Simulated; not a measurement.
# Si_i (4-fold void) in SiC (P6_3mc), charge +2, part 2 of 2

How does the lattice of SiC (P6_3mc) respond to Si_i (4-fold void) at charge +2, and which states lie at the filling edge? The model is a cell of 108 host atoms with 1 Si put in.

Plane-wave PAW DFT, r2SCAN and PBEsol; relaxation and single points of a defect supercell at fixed charge in a uniform background.

So far. Step 2 (Geometry, r2SCAN): Among the atoms that came to bonding distance: Si109–Si6 2.38 Å (from 3.61); Si109–Si28 2.37 Å (from 3.61); Si109–Si30 2.34 Å (from 3.61).

### Step 3. Single point on the relaxed structure

Level of this step: plane-wave PAW DFT, r2SCAN; single point of a charged defect supercell on the structure relaxed with r2SCAN; PAW set soft_1.

Defect states can disperse in a cell of this size, so the energy is taken again at a 2×2×2 shifted mesh, on the relaxed structure. This run also reports how far each state near the gap is spread.

The sampling is now a 2×2×2 shifted mesh.

Input file qp2.point/input.yaml:

```yaml
crystal:
  checkpoint: "../qp2.relax.run"
  host: checkpoint
total_charge: 2
basis:
  ecutwfc: 500
  xc_grid: 2
hamiltonian:
  xc: r2scan
  pseudopotentials: { kind: paw, paw: { folder: soft_1 } }
kpoints:
  mp_grid: { grid: [2, 2, 2], shift: [0.5, 0.5, 0.5] }
scf:
  occupations: { method: fermi_dirac, width: 0.01 }
  max_iter: 60
output:
  forces: true
  eigenvalues: true
  charged_corrections:
    epsilon: [7.09, 7.09, 7.35]
    static_epsilon: [10.43, 10.43, 10.95]
    defect_position: [0.666667, 0.666667, 0.124613]
  eigenstates: { localisation: true }
  populations: true
  band_densities: [{ bands: [v1, v1] }, { bands: [c1, c1] }]
  write_density: true
  write_potential: true
  volumetric_format: npy
  elf: true
checkpoint:
  read: "../qp2.relax.run"
  write: "../qp2.point.run"
  compress: false
  write_wavefunctions: false
  write_every: 100000
```

Run with:

```console
$ dft run input.yaml --threads 4 --pin off --max-ram 15073MiB --backend cpu --events-out ev --progress --plain --runs-dir out
```

Numbers of over 12 decimals in the logs are rounded to 6 here.

What it wrote:

```text
[...]
crystal.checkpoint: the structure is that of <dir>, a `relax` run, at its step 29: its result, under r2scan at a charge of 2 e; 109 atoms read, 0 with a starting moment; crystal.structure_sha256 for this input is
[...]
Crystal: 109 atoms, lattice volume = 1116.095 Å³
Basis set: ecut = 500 eV, 28399 PW (Γ), exchange–correlation on 144×144×240 points (8 copies of the dense FFT grid, shifted against one another)
Bands: 326, of which v1, the nominal top of the filled ones, is band 217 counted from 1 (216 counted from 0)
Symmetry: 1 space group operations
[...]
k-points: 4 of 8 (time reversal used)
[...]
Stability of the state it starts from, as read at its close in the unpolarized treatment: not read negative (Ritz values of 1 − χ₀K, real part plus size of imaginary part, from 1.0 to 1.6, by its mixing steps under no symmetry)
[...]
SCF iter   7: F=-48783.954765 eV  HF=-48783.954765 eV  |F-HF|=1.20e-8  |Δ(HF+E_count)|=   3.50e-8  Δρ=1.54e-6  dr2=3.50e-8  dr2_τ=2.80e-9  ethr=2.30e-11  ⟨swp⟩=14.8  Hψ=10040  notcnv=0
SCF 1 converged in 7 iterations: F = -48783.954765 eV  dr2 = 3.50e-8
[...]
SCF converged after 7 iterations
Free energy (F): -48783.954765 eV
[...]
Internal energy: -48783.954764 eV  (E = F + TS)
E sigma→0 (E₀):  -48783.954765 eV
Entropy (-TS):   -0.000000 eV (-0.000 meV/atom)
Fermi energy:    11.906975 eV
[...]
--- Forces (eV/Å), atoms counted from 1 ---
  atom   1  Si     0.03056705     0.00838249     0.07944269
  atom   2  Si     0.03201322    -0.03046859    -0.09760965
  [... 49 atoms left out ...]
  atom  52  Si     0.14315124    -0.12862692    -0.12466385
  [... 5 atoms left out ...]
  atom  58  C      0.16759414    -0.07936844    -0.02864372
  [... 1 atom left out ...]
  atom  60  C      0.07478885    -0.07721380    -0.15543017
  [... 27 atoms left out ...]
  atom  88  Si    -0.34259302     0.06597008     0.21355671
  [... 7 atoms left out ...]
  atom  96  C      0.22290534     0.01437790    -0.12126392
  [... 3 atoms left out ...]
  atom 100  Si     0.31266514    -0.17172585    -0.18725658
  [... 1 atom left out ...]
  atom 102  Si    -0.33165958     0.13601339     0.23267176
  [... 3 atoms left out ...]
  atom 106  C      0.23283448    -0.11174785    -0.18935249
  [... 1 atom left out ...]
  atom 108  C      0.23189369    -0.13727204    -0.09386775
  atom 109  Si    -0.40106986     0.23402910     0.25522877
  max |Σ_I F_I| component: 2.39e-2 eV/Å
[...]
F Makov-Payne    = n/a  (the rows are of the electrons' constant alone; dft place-levels tells what screens the charge)
[...]
--- Band table (eV) ---
[...]
[... further k-points left out ...]
--- Löwdin populations: 109 sites ---
  site symbol       q [e]
     0     Si      2.9181
     1     Si      2.9133
  [... 49 atoms left out ...]
    51     Si      2.9240
  [... 5 atoms left out ...]
    57      C      4.9712
  [... 1 atom left out ...]
    59      C      4.9741
  [... 27 atoms left out ...]
    87     Si      2.9312
  [... 7 atoms left out ...]
    95      C      4.9337
  [... 3 atoms left out ...]
    99     Si      2.9278
  [... 1 atom left out ...]
   101     Si      2.9313
  [... 3 atoms left out ...]
   105      C      4.9516
  [... 1 atom left out ...]
   107      C      4.9597
   108     Si      2.8451
  spilling = 0.011139 (of n_electrons = 434.000000)
--- Band densities, each state counted as filled ---
  window                                       electrons  max residual (eV)  cut levels
  bands: [v1, v1]                               2.000000             3.0e-9           0
  bands: [c1, c1]                               2.000000             1.3e-4           0
```

It took 3.1 min on 4 threads of Arm Neoverse V2, shared host; peak memory 8 GiB.

Under r2SCAN at a 2×2×2 shifted mesh the largest force component on this structure is 0.40 eV/Å, so it isn't at rest in these settings.

From eigenstates.tsv, first k-point; energies on the run's zero. The participation number counts the atoms that a state is spread over, of 109; bands count from 0.

```csv
spin,band,energy (eV),occupation,participation,largest share on,share
both,211,8.956,2.00,61.4,C33,0.04
both,212,9.047,2.00,67.0,C45,0.03
both,213,9.121,2.00,62.3,C83,0.04
both,214,9.180,2.00,60.3,C47,0.03
both,215,9.347,2.00,59.2,C11,0.03
both,216,11.764,2.00,45.8,Si109,0.06
both,217,12.050,0.00,52.6,Si109,0.05
both,218,12.546,0.00,53.7,Si109,0.06
both,219,12.671,0.00,75.2,Si51,0.02
both,220,12.720,0.00,66.1,Si15,0.03
both,221,13.155,0.00,49.7,Si109,0.07
```

Under r2SCAN at the first k-point of a 2×2×2 shifted mesh, the highest filled state is spread over 46 of 109 atoms, and the lowest empty one, 0.29 eV above it, is spread over 53 of 109 atoms.

Valence electrons by atom (Löwdin), nearest atoms first, with the excess over far atoms of the same element, which can also hold differences between inequivalent host sites (the log counts sites from 0):

```csv
atom,distance from the centre (Å),electrons,excess
Si109,1.88,2.845,-0.083
Si52,1.94,2.924,-0.004
Si88,2.00,2.931,0.004
Si102,2.01,2.931,0.004
Si100,2.02,2.928,0.000
C106,2.12,4.952,-0.017
C108,2.12,4.960,-0.009
C96,2.14,4.934,-0.035
```

Smooth density of the highest filled band in the ac plane at fractional y = 0.667, through the centre, with atoms of Si and C within 0.45 Å of it.

Ten steps, logarithmic in the rise over the least value, from '_' (0.00 × 1e-2 Å⁻³) to '@' (3.37 × 1e-2 Å⁻³), each cell a mean:
```
--====++++++++==--::------==++++++--==++**********++
**++------------====--::::::--====------==========**
##++--..____..--==++--..____..::--====--::....::++##
====--::::......::::..............::::::........::--
::--::::....____....__..........______............::
__________________________________________....______
________..__________________________________________
____________________________________________________
____________________........______________........__
____________________________________________________
____________________________________________________
____________________________________________________
......______..::::......____............__________..
::::......::::----::::........::::....::::..........
--::......::::--====--::......::--------::::::::----
++--..::::....--++++==::::::::::--====--::....::==++
::::--======::..::::::--++++==::....::::------::::::
__::--++++==--..__..::==++**++--..__..::--====--..__
::::--++++==::..::::----==++==::::::--==++++==::..::
**++==----====++++****++--::======++++****==--++****
%%##**--..==++**######**++--==++++**####**==##%%@@@@
%%##++--..--++**####**++--..--++****####**++##@@@@@@
%%**==------==++****++==::--==++**##****++==++##%%%%
++--==++++==========--::--==++****++==++**####****++
```
Columns run along a (9.2 Å), rows up along c (15.1 Å). Atoms in or near the plane, at fractional coordinates: Si at (0.00, 0.50), Si at (0.01, 0.99), C at (0.00, 0.87), C at (0.00, 0.37), Si at (0.33, 0.50), Si at (0.33, 0.00), C at (0.33, 0.87), C at (0.33, 0.38), Si at (0.66, 0.50), Si at (0.65, 0.99), C at (0.67, 0.87), C at (0.66, 0.37).

Smooth density of the lowest empty band in the ac plane at fractional y = 0.667, through the centre, with atoms of Si and C within 0.45 Å of it.

Values in units of 1e-2 Å⁻³, 13 rows by 16 columns, each cell a mean:
```
0.3 0.5 0.3 0.2 0.1 0.1 0.2 0.3 0.4 0.4 0.2 0.3 0.4 0.6 0.6 0.3
0.5 0.1 0.1 0.0 0.1 0.2 0.1 0.0 0.0 0.1 0.4 0.3 0.1 0.1 0.1 0.3
0.1 0.1 0.1 0.0 0.0 0.0 0.1 0.0 0.0 0.0 0.1 0.1 0.1 0.1 0.0 0.0
0.0 0.0 0.0 0.0 0.0 0.0 0.0 0.0 0.0 0.0 0.0 0.0 0.0 0.0 0.0 0.0
0.0 0.0 0.0 0.0 0.0 0.0 0.0 0.0 0.0 0.0 0.0 0.0 0.1 0.0 0.0 0.0
0.0 0.0 0.0 0.0 0.0 0.0 0.0 0.0 0.0 0.0 0.0 0.0 0.0 0.0 0.0 0.0
0.0 0.0 0.0 0.0 0.0 0.0 0.0 0.0 0.0 0.1 0.0 0.0 0.0 0.0 0.0 0.0
0.1 0.1 0.1 0.1 0.1 0.1 0.1 0.1 0.1 0.2 0.2 0.1 0.1 0.1 0.1 0.1
0.3 0.1 0.1 0.1 0.1 0.1 0.1 0.2 0.2 0.1 0.3 0.3 0.1 0.2 0.2 0.3
0.0 0.1 0.4 0.3 0.1 0.0 0.1 0.4 0.4 0.1 0.0 0.1 0.5 0.9 0.4 0.0
0.7 0.4 0.2 0.2 0.2 0.2 0.2 0.2 0.2 0.2 0.4 0.4 0.5 0.6 0.6 0.8
2.0 0.7 0.1 0.2 0.4 0.4 0.3 0.1 0.1 0.5 1.0 1.5 1.2 0.9 2.6 3.1
1.0 0.4 0.3 0.2 0.2 0.2 0.2 0.3 0.4 0.3 0.4 0.4 0.5 0.9 0.7 0.9
```
Columns run along a (9.2 Å), rows up along c (15.1 Å). Atoms in or near the plane, at fractional coordinates: Si at (0.00, 0.50), Si at (0.01, 0.99), C at (0.00, 0.87), C at (0.00, 0.37), Si at (0.33, 0.50), Si at (0.33, 0.00), C at (0.33, 0.87), C at (0.33, 0.38), Si at (0.66, 0.50), Si at (0.65, 0.99), C at (0.67, 0.87), C at (0.66, 0.37).

ELF in the ac plane at fractional y = 0.667, through the centre, with atoms of Si and C within 0.45 Å of it. It is the smooth field of the valence electrons, not physical close to the nuclei.

Ten even steps from '0' (0.03) to '9' (0.90), each cell a mean:
```
53343343443433434433322333
99620158998410279997300379
36752477337742586358633675
47973688558854797469845896
55432345445432355555423455
00145410000245310001355200
01478851002588730003688620
02699962003799851014899730
00245531001355420002455310
01234321001344321002344310
24666665225766764236766753
34887884325887873337877863
53433344543433444544433444
98510158998410269997301489
37752586348743685358634774
48963698558854897469845885
55432344444432345455423455
00145420000255310000244200
01489851002689730002688510
02699962003799851003798620
01245421001355420002465420
01234321001234310013566531
24666664225666663246788753
23787774235877863236766762
```
Columns run along a (9.2 Å), rows up along c (15.1 Å). Atoms in or near the plane, at fractional coordinates: Si at (0.00, 0.50), Si at (0.01, 0.99), C at (0.00, 0.87), C at (0.00, 0.37), Si at (0.33, 0.50), Si at (0.33, 0.00), C at (0.33, 0.87), C at (0.33, 0.38), Si at (0.66, 0.50), Si at (0.65, 0.99), C at (0.67, 0.87), C at (0.66, 0.37).

### Step 4. Levels and charges at this geometry, PBEsol

PBEsol on the same structure is run to see how far the result rests on the functional, though not on the errors that semilocal functionals share. This run also reports how far each state near the gap is spread.

qp2.pbesol/input.yaml, as its differences from qp2.point/input.yaml of step 3:

```diff
@@ -5,7 +5,7 @@
 basis:
-  ecutwfc: 500
+  ecutwfc: 420
   xc_grid: 2
 hamiltonian:
-  xc: r2scan
-  pseudopotentials: { kind: paw, paw: { folder: soft_1 } }
+  xc: pbesol
+  pseudopotentials: { kind: paw, paw: { folder: soft_1 }, xc_functional: pbe }
 kpoints:
@@ -28,6 +28,4 @@
   volumetric_format: npy
-  elf: true
 checkpoint:
-  read: "../qp2.relax.run"
-  write: "../qp2.point.run"
+  write: "../qp2.pbesol.run"
   compress: false
```

What it wrote:

```text
[...]
Crystal: 109 atoms, lattice volume = 1116.095 Å³
Basis set: ecut = 420 eV, 21747 PW (Γ), exchange–correlation on 128×128×216 points (8 copies of the dense FFT grid, shifted against one another)
Bands: 326, of which v1, the nominal top of the filled ones, is band 217 counted from 1 (216 counted from 0)
Symmetry: 1 space group operations
[...]
k-points: 4 of 8 (time reversal used)
[...]
SCF iter   1: F=—  HF=-47626.125915 eV  |F-HF|=—  |Δ(HF+E_count)|=         —  Δρ=1.35e-1  dr2=2.51e2  ethr=3.10e-3  ⟨swp⟩=6.0  Hψ=6014  notcnv=0  defer=311
[...]
SCF iter   8: F=-47545.977482 eV  HF=-47545.977482 eV  |F-HF|=1.79e-8  |Δ(HF+E_count)|=   1.06e-7  Δρ=1.91e-6  dr2=5.43e-8  ethr=2.30e-11  ⟨swp⟩=22.8  Hψ=14023  notcnv=0
SCF 1 converged in 8 iterations: F = -47545.977482 eV  dr2 = 5.43e-8
[...]
SCF converged after 8 iterations
Free energy (F): -47545.977482 eV
[...]
atom 109  Si    -0.43874364     0.25543943     0.32015058
  max |Σ_I F_I| component: 6.42e-5 eV/Å
[...]
--- Band table (eV) ---
[...]
[... further k-points left out ...]
--- Löwdin populations: 109 sites ---
  site symbol       q [e]
     0     Si      2.9847
     1     Si      2.9803
  [... 49 atoms left out ...]
    51     Si      2.9897
  [... 5 atoms left out ...]
    57      C      4.9119
  [... 1 atom left out ...]
    59      C      4.9150
  [... 27 atoms left out ...]
    87     Si      2.9861
  [... 7 atoms left out ...]
    95      C      4.8837
  [... 3 atoms left out ...]
    99     Si      2.9835
  [... 1 atom left out ...]
   101     Si      2.9875
  [... 3 atoms left out ...]
   105      C      4.8972
  [... 1 atom left out ...]
   107      C      4.9063
   108     Si      2.8808
  spilling = 0.010539 (of n_electrons = 434.000000)
--- Band densities, each state counted as filled ---
  window                                       electrons  max residual (eV)  cut levels
  bands: [v1, v1]                               2.000000             2.3e-9           0
  bands: [c1, c1]                               2.000000             4.6e-4           0
[key lines of the parts left out:]
Fermi energy:    11.548865 eV
```

Wall time 2.2 min (4 threads); peak memory 6.1 GiB; 8.5 min of CPU time.

Under PBEsol at a 2×2×2 shifted mesh the largest force component on this structure is 0.44 eV/Å, so it isn't at rest in these settings.

Under PBEsol at the first k-point of a 2×2×2 shifted mesh, the highest filled state is spread over 48 of 109 atoms, and the lowest empty one, 0.24 eV above it, is spread over 54 of 109 atoms.

Smooth density of the highest filled band in the ac plane at fractional y = 0.667, through the centre, with atoms of Si and C within 0.45 Å of it.

Values in units of 1e-2 Å⁻³, 13 rows by 16 columns, each cell a mean:
```
0.3 0.2 0.2 0.2 0.2 0.2 0.1 0.1 0.2 0.3 0.2 0.2 0.4 0.5 0.5 0.4
0.8 0.1 0.0 0.0 0.1 0.3 0.1 0.0 0.0 0.1 0.1 0.2 0.1 0.0 0.1 0.5
0.1 0.1 0.0 0.0 0.0 0.0 0.0 0.0 0.0 0.0 0.0 0.0 0.0 0.0 0.0 0.0
0.0 0.0 0.0 0.0 0.0 0.0 0.0 0.0 0.0 0.0 0.0 0.0 0.0 0.0 0.0 0.0
0.0 0.0 0.0 0.0 0.0 0.0 0.0 0.0 0.0 0.0 0.0 0.0 0.0 0.0 0.0 0.0
0.0 0.0 0.0 0.0 0.0 0.0 0.0 0.0 0.0 0.0 0.0 0.0 0.0 0.0 0.0 0.0
0.0 0.0 0.0 0.0 0.0 0.0 0.0 0.0 0.0 0.0 0.0 0.0 0.0 0.0 0.0 0.0
0.1 0.0 0.0 0.1 0.1 0.2 0.1 0.0 0.0 0.1 0.1 0.1 0.1 0.1 0.1 0.1
0.2 0.1 0.1 0.1 0.1 0.4 0.2 0.1 0.2 0.1 0.2 0.2 0.1 0.1 0.1 0.3
0.0 0.2 0.4 0.2 0.0 0.0 0.1 0.4 0.4 0.1 0.0 0.1 0.1 0.2 0.1 0.0
0.5 0.3 0.2 0.2 0.3 0.4 0.5 0.2 0.2 0.2 0.3 0.4 0.5 0.2 0.4 0.7
1.5 0.5 0.1 0.2 0.6 0.9 0.8 0.3 0.1 0.3 0.7 0.9 0.7 0.5 2.4 2.7
0.6 0.2 0.3 0.2 0.3 0.5 0.3 0.1 0.2 0.5 0.6 0.4 0.5 0.5 0.8 0.9
```
Columns run along a (9.2 Å), rows up along c (15.1 Å). Atoms in or near the plane, at fractional coordinates: Si at (0.00, 0.50), Si at (0.01, 0.99), C at (0.00, 0.87), C at (0.00, 0.37), Si at (0.33, 0.50), Si at (0.33, 0.00), C at (0.33, 0.87), C at (0.33, 0.38), Si at (0.66, 0.50), Si at (0.65, 0.99), C at (0.67, 0.87), C at (0.66, 0.37).

From the caveats of place-levels on the r2SCAN run of this state at a 2×2×2 shifted mesh, each cut to its opening words:

- charge +2: it parts from the run at its places by a charge that spreads by about 2.5 Å along one vector (1.4 Å or more is wide), by its potential at epsilon [7.09, 7.09, [...]
- charge +2: the host's ions (past the first shell or, of a walk that freed a part, those that it held) aren't shown at rest: they stand up to 0.201 Å off their sites, 1.85 [...]
- charge +2: the far atoms show a dipole or second moment of the defect's charge, for which the correction takes or leaves out 0.172 eV: further moments aren't read, and [...]
- charge +2: its sublattices stand up to 0.0388 Å off the host's, which by the two runs' forces adds about +0.04 eV to its energy against the host's, and moves the band [...]

### Step 5. What came out

```
charge                                                                 : +2
total moment                                                           : none, the run has no spin polarisation
energy gained in the first finished relaxation of this state as set up : 10.78 eV, from the start as set up
largest displacement from the places given at the start (r2SCAN)       : 1.88 Å
neighbours of Si109 (r2SCAN)                                           : C 1.83, C 1.85, C 1.85, C 1.85, Si 2.34, Si 2.37, Si 2.37, Si 2.38, Si 2.38 Å
highest filled state at the first k-point (r2SCAN, 2×2×2 shifted mesh) : spread over 46 of 109 atoms
lowest empty state at the first k-point (r2SCAN, 2×2×2 shifted mesh)   : 0.29 eV above it, spread over 53 of 109 atoms
highest filled state at the first k-point (PBEsol, 2×2×2 shifted mesh) : spread over 48 of 109 atoms
lowest empty state at the first k-point (PBEsol, 2×2×2 shifted mesh)   : 0.24 eV above it, spread over 54 of 109 atoms
```

What this shows: At charge +2 the cell relaxes by 10.78 eV from its start (a figure that depends in part on that start) in its first finished relaxation; after the last one (r2SCAN) atoms stand up to 1.88 Å from the places given at the start; at the first k-point (r2SCAN, 2×2×2 shifted mesh) the highest filled state is spread over 46 of 109 atoms and the lowest empty one lies 0.29 eV above it. place-levels (r2SCAN) holds charge +2 at 0 μB (lowest) and 2 μB (0.51 eV over the lowest), and puts (+3/+2) at 1.42 eV and (+2/+1) at 1.73 eV (no change of the lowest state) above the valence top, with a gap of 2.37 eV. The energy fell by 10.781 eV from the randomly displaced start; against the sites as typed, Si109 ends farthest off, by 1.88 Å, once the mean shift is taken out. Si109 ends 1.88 Å from where it was put, so the defect's name tells the start alone. Under r2SCAN at a 2×2×2 shifted mesh the largest force component on this structure is 0.40 eV/Å, so it isn't at rest in these settings. Against a neutral run at the same places, place-levels reads the difference in charge as wide (2.45 Å where it is widest against the cell, wide from 1.39 Å); the carrier so read can be that of either run. Keep in mind (r2SCAN results): r2SCAN makes the gap too small and tends to spread out bound carriers; force components of up to 0.40 eV/Å remain in a run at the final settings.

[Logs are printed without paths, hosts, clocks, repeated set-up lines and the standing remarks that a program may print on its own settings, such as how far it seeks lower states.]

[Hosts, paths, dates, database ids (printed as entryN), source tags and the programs' standing remarks are cut or masked in the printed files.]

[A defect's name tells the site on which it was built; relaxed atoms can leave that site.]

[For some hosts the program warned that the k-mesh of the response run may be too coarse for force constants and the static dielectric constant; such warnings are not shown here.]
